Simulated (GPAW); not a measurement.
Entries from a set of simulations; values are calculated unless marked as measured.

```
! title: How MoS2 absorbs and reflects light
! method: DFT, PBE, plane-wave PAW (GPAW data sets), scalar-relativistic, RPA, optical limit
! program: GPAW 26.7.0
! settings: response mesh 12×12×3, line width 0.12 eV, local field cutoff 70 eV, cutoff 550 eV, RPA kernel
! cost: 1 run, 94 s in all on 1 thread of Arm Neoverse V1, shared host (the runs of this entry)
! notes: The database entry behind the starting cell differs from later determinations by our own check (about 0.3 % long). In this version of GPAW the matrix elements of the optical limit are incomplete, which can lower ε − 1 by up to a tenth where first-row anions or d states rule, and shift it by more in d metals. Excitons and phonon-assisted transitions are missing; PBE gaps are as a rule too small, which pulls the onset down and ε∞ up. Distinct maxima of Im ε, read by a parabola through the highest points, lie at 3.00 eV (23), 4.08 eV (15) and 10.60 eV (4.2) for E ∥ x.
! electronic dielectric constant ε∞, mean over x, y and z (by symmetry where fewer were run) (RPA): 11.0
! main peak of Im epsilon, first axis: 3.00 eV
CELL_PARAMETERS angstrom
3.16900 0.00000 0.00000
-1.58450 2.74443 0.00000
0.00000 0.00000 12.32400
ATOMIC_POSITIONS crystal
Mo 0.66667 0.33333 0.75000
Mo 0.33333 0.66667 0.25000
S 0.66667 0.33333 0.37700
S 0.33333 0.66667 0.87700
S 0.66667 0.33333 0.12300
S 0.33333 0.66667 0.62300
```

[Machine, clock and banner lines and Python warnings are left out of the logs.]

[Logs are printed without paths, hosts, clocks, repeated set-up lines and the standing remarks that a program may print on its own settings, such as how far it seeks lower states.]

[Hosts, paths, dates, database ids (printed as entryN), source tags and the programs' standing remarks are cut or masked in the printed files.]
